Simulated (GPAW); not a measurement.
# AlGaP2 (P-4m2): G0W0 on several meshes in GPAW

Aim: the GW shift of AlGaP2 (P-4m2) against the k mesh.

Program: GPAW 26.7.0. Level of theory: LDA and many-body steps on it, plane waves. Results are calculated unless marked as measured.

Most raw output is cut from this account.

**1. The starting structure**

Symmetry: P-4m2, No. 115, tetragonal system. The conventional cell has a = 3.865 Å, b = 3.865 Å, c = 5.456 Å, α = 90.00°, β = 90.00°, γ = 90.00°. Nearest to Al lie 4 P at 2.36 Å. Nearest to Ga lie 4 P at 2.37 Å. P has 2 Al at 2.36 Å and 2 Ga at 2.37 Å nearest. Farther neighbours are not listed.

Structure file:

```xyz
4
Lattice="3.8655 0.0000 0.0000 0.0000 3.8655 0.0000 0.0000 0.0000 5.4556" Properties=species:S:1:pos:R:3 pbc="T T T"
Al    1.9327    1.9327    2.7278
Ga    0.0000    0.0000    0.0000
P     0.0000    1.9327    1.3660
P     1.9327    0.0000    4.0896
```

The cell and positions are those that the Materials Project relaxed with its own functionals (PBE, PBE+U or r2SCAN), kept fixed.

**2. Empty states on the mesh, 4×4×2 mesh, 384 bands**

This step: GPAW 26.7.0; DFT, LDA, plane waves, PAW.

The sums over transitions need many empty states on a uniform mesh; this step solves for them.

run.py reads:

```python
import json
import numpy as np
from gpaw.mpi import world
from gpaw import GPAW

calc = GPAW('gs.gpw').fixed_density(kpts={'size': (4, 4, 2), 'gamma': True},
    parallel={'domain': 1, 'band': 1},
    txt='nscf.txt')
calc.diagonalize_full_hamiltonian(nbands=384)
calc.write('full.gpw', mode='all')
res = {}
kpts = calc.get_ibz_k_points()
res['kpts'] = kpts
res['eigenvalues'] = [calc.get_eigenvalues(kpt=k) for k in range(len(kpts))]
res['n_electrons'] = calc.get_number_of_electrons()

if world.rank == 0:
    with open('result.json', 'w') as f:
        json.dump(res, f, default=lambda x: x.tolist())
```

On the command line:

```console
mpirun -n 4 gpaw python run.py
```

Run time: 22 s. Hardware: 4 MPI ranks of Arm Neoverse V1, shared host; peak memory 1.7 GiB; 88 s of CPU time.

Numbers from this step:

- gap: 1.490 eV
- k of the valence top: 0, 0, 0
- k of the conduction bottom: 0.5, 0.5, 0
- least direct gap: 1.551 eV
- k points computed: 12
- lowest point of the top converged band, above the valence top: 148.2459 eV

On this mesh the gap is 1.490 eV.

**3. 4×4×2**

Now the one-shot GW correction: screening in the RPA, then the self-energy of the levels asked for.

This step: G0W0 on LDA, plane waves, PAW.

run.py reads:

```python
import json
import numpy as np
from gpaw.mpi import world
from gpaw.response.g0w0 import G0W0

gw = G0W0('full.gpw',
    filename='gw',
    kpts=[0, 10],
    bands=(6, 10),
    ecut=96,
    nbands=174,
    integrate_gamma='WS',
    ppa=True)
gw.calculate()
res = {mode: {k: v for k, v in r.items() if k != 'sigma_eskwn'}
       for mode, r in gw.all_results.items()}

if world.rank == 0:
    with open('result.json', 'w') as f:
        json.dump(res, f, default=lambda x: x.tolist())
```

On the command line:

```console
mpirun -n 4 gpaw python run.py
```

The job ended after 33 s (4 MPI ranks; peak memory 1.3 GiB).

This step gave:

```
G0W0 gap on the points computed              : 2.107 eV
least direct G0W0 gap on the computed points : 2.166 eV
Z at the valence top                         : 0.7723
Z at the conduction bottom                   : 0.7988
starting gap on the mesh                     : 1.490 eV
k of the valence top                         : 0, 0, 0
k of the conduction bottom                   : 0.5, 0.5, 0
```

The gap on the mesh goes from 1.49 eV to 2.11 eV, a correction of +0.62 eV.

**4. Empty states on the mesh, 2×2×2 mesh, 184 bands**

This step: DFT, LDA, plane waves, PAW.

run.py reads:

```python
import json
import numpy as np
from gpaw.mpi import world
from gpaw import GPAW

calc = GPAW('gs.gpw').fixed_density(kpts={'size': (2, 2, 2), 'gamma': True},
    parallel={'domain': 1, 'band': 1},
    txt='nscf.txt')
calc.diagonalize_full_hamiltonian(nbands=184)
calc.write('full.gpw', mode='all')
res = {}
kpts = calc.get_ibz_k_points()
res['kpts'] = kpts
res['eigenvalues'] = [calc.get_eigenvalues(kpt=k) for k in range(len(kpts))]
res['n_electrons'] = calc.get_number_of_electrons()

if world.rank == 0:
    with open('result.json', 'w') as f:
        json.dump(res, f, default=lambda x: x.tolist())
```

On the command line:

```console
mpirun -n 4 gpaw python run.py
```

Run time: 15 s. Hardware: 4 MPI ranks; peak memory 1.4 GiB.

Numbers from this step:

```
gap                                                           : 1.490 eV
k of the valence top                                          : 0, 0, 0
k of the conduction bottom                                    : 0.5, 0.5, 0
least direct gap                                              : 1.551 eV
k points computed                                             : 6
lowest point of the top converged band, above the valence top : 83.2179 eV
```

On this mesh the gap is 1.490 eV.

**5. 2×2×2**

This step: G0W0 on LDA, plane waves, PAW.

run.py reads:

```python
import json
import numpy as np
from gpaw.mpi import world
from gpaw.response.g0w0 import G0W0

gw = G0W0('full.gpw',
    filename='gw',
    kpts=[0, 4],
    bands=(6, 10),
    ecut=96,
    nbands=174,
    integrate_gamma='WS',
    ppa=True)
gw.calculate()
res = {mode: {k: v for k, v in r.items() if k != 'sigma_eskwn'}
       for mode, r in gw.all_results.items()}

if world.rank == 0:
    with open('result.json', 'w') as f:
        json.dump(res, f, default=lambda x: x.tolist())
```

On the command line:

```console
mpirun -n 4 gpaw python run.py
```

Run time: 11 s. Hardware: 4 MPI ranks; peak memory 1.2 GiB.

This step gave:

* G0W0 gap on the points computed: 2.194 eV
* least direct G0W0 gap on the computed points: 2.325 eV
* Z at the valence top: 0.7754
* Z at the conduction bottom: 0.8036
* starting gap on the mesh: 1.490 eV
* k of the valence top: 0, 0, 0
* k of the conduction bottom: 0.5, 0.5, 0

Against G0W0 in GPAW (4×4×2 mesh, 174 bands, screening to 96 eV, Godby-Needs plasmon pole), the gap moves by +0.087 eV.

**6. Side by side**

Times are wall times on 4 MPI ranks of Arm Neoverse V1, shared host, good to a factor of about two.

```
  run   mesh  bands  screening cutoff (eV)  DFT gap (eV)  gap on the mesh (eV)  direct (eV)  time
4×4×2  4×4×2    174                     96         1.490                 2.107        2.166  33 s
2×2×2  2×2×2    174                     96         1.490                 2.194        2.325  11 s
```

**7. Summary of results**

```json
{"4×4×2": "2.107 eV", "2×2×2": "2.194 eV", "known limits": "not at the basis limit; no spin-orbit coupling; coarse k mesh"}
```

What this shows: 2×2×2: +0.087 eV against 4×4×2. Bands and cutoff are finite, so the gap is not at the basis limit. The miss can reach some tenths of an eV and take either sign; the mesh is an error of its own. These stock PAW sets were not made for GW; the filled d or f shell of Ga lies in the frozen core, which bears on start and correction. In the G0W0 runs levels were corrected at 2 k points alone, so a gap called «on the mesh» is the least over those, and an edge elsewhere would be missed. The 4×4×2 mesh is coarse for this cell, which bears on the long-range parts of exchange and screening. Mesh or cutoff lie under what a gap needs, so these runs test behaviour and cost; their gaps are not to be quoted. The many-body steps are scalar-relativistic: spin-orbit coupling is not in them.

[Paths, hosts, dates, memory and timing lines, banners, echoed tables and standing remarks are left out of the program output.]

[Logs are printed without paths, hosts, clocks, repeated set-up lines and the standing remarks that a program may print on its own settings, such as how far it seeks lower states.]

[Runs of the session that timed out or met a known fault of the program may be left out.]

[Hosts, paths, dates, database ids (printed as entryN), source tags and the programs' standing remarks are cut or masked in the printed files.]
